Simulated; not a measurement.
# GaSb (F-43m): vibrational entropy S against temperature, fitted and tested on a withheld row

The database entry behind the starting cell differs from later determinations by our own check (about 0.4 % long), so it need not match the best structure at ambient conditions.

System: GaSb (F-43m), 1 Ga and 1 Sb in the cell. Cell as run: a = 4.322, b = 4.322, c = 4.322 Å, angles 60.0, 60.0, 60.0°, 2 atoms. From the study “GaSb (F-43m): phonons and vibrational spectra”.

Method: DFT PBEsol, scalar-relativistic, plane waves, PAW; PAW set soft_1. Settings shared by all rows: cutoff 420 eV, 12×12×12 k-mesh, 4×4×4 q-mesh, Methfessel-Paxton occupations, smearing width 0.2 eV, PAW set soft 1. The program's warnings: phonon interpolation lacks quadrupole term. Without the field, the optical modes at Γ form one degenerate level at 218 cm⁻¹. Spin-orbit coupling is left out, which can matter for the heavy elements here. These are harmonic frequencies at zero temperature: anharmonic shifts, linewidths and thermal expansion are left out.

Harmonic thermodynamic functions per atom, from the density of states. Interpolated from a 4×4×4 q mesh.

The table, with one value held back:

| temperature (K) | vibrational entropy S (J/mol-atom/K) |
| --- | --- |
| 0 | 0.00 |
| 50 | 6.23 |
| 100 | 15.51 |
| 200 | 29.58 |
| 300 | 39.00 |
| 400 | 45.92 |
| 500 | ? |
| 600 | 55.85 |
| 700 | 59.66 |
| 800 | 62.96 |
| 900 | 65.88 |
| 1000 | 68.50 |

Q: Choose a law, fit it, and give the withheld vibrational entropy S (temperature = 500 K).

**Law.** At high temperature the harmonic entropy is S = 3R [ln(T/θ₀) + 1] + b/T², with kθ₀ the geometric mean of ħω, so S − 3R ln T is a straight line in 1/T² (3R = 24.943 J/(mol K), T in K). Only rows from 300 K up are used. In symbols, S − 3R ln T = c0 + c1 (10⁴/T²), with vibrational entropy S in J/mol-atom/K.

**Fit.** Least squares on 7 rows: the means are 0.0371096 for 10⁴/T² and -103.662 for S − 3R ln T; the sums about the means are Sxx = 0.00829651 and Sxy = 0.0437422. So c1 = Sxy/Sxx = 5.2724 and c0 = -103.662 − c1 × 0.0371096 = -103.857.

| temperature (K) | 10⁴/T² | S − 3R ln T | computed | fit | computed − fit |
| --- | --- | --- | --- | --- | --- |
| 300 | 0.11111 | -103.2717 | 39.00 | 39.001 | -0.001 |
| 400 | 0.0625 | -103.5275 | 45.92 | 45.920 | 0.000 |
| 600 | 0.027778 | -103.7112 | 55.85 | 55.851 | -0.001 |
| 700 | 0.020408 | -103.7462 | 59.66 | 59.657 | 0.003 |
| 800 | 0.015625 | -103.7769 | 62.96 | 62.962 | -0.002 |
| 900 | 0.012346 | -103.7949 | 65.88 | 65.883 | -0.003 |
| 1000 | 0.01 | -103.8029 | 68.50 | 68.499 | 0.001 |

The intercept is 3R (1 − ln θ₀), so θ₀ = exp(1 − c0/3R) = 175 K, or 121 cm⁻¹.

**Prediction.** At temperature = 500 K, 10⁴/T² = 0.04, the fit gives S − 3R ln T = -103.6461, so the law predicts 51.367 J/mol-atom/K. The computed value is 51.37 J/mol-atom/K, within one unit of its last digit of the prediction. The row lies between fitted rows, so this is an interpolation.

Measured cost: 7.9 min on 4 threads of Arm Neoverse V1, shared host (DFPT phonons, PBEsol, GaSb, 2 atoms, k-mesh 12×12×12, cutoff 420 eV, q-mesh 4×4×4).

[Hosts, paths, dates, database ids (printed as entryN), source tags and the programs' standing remarks are cut or masked in the printed files.]
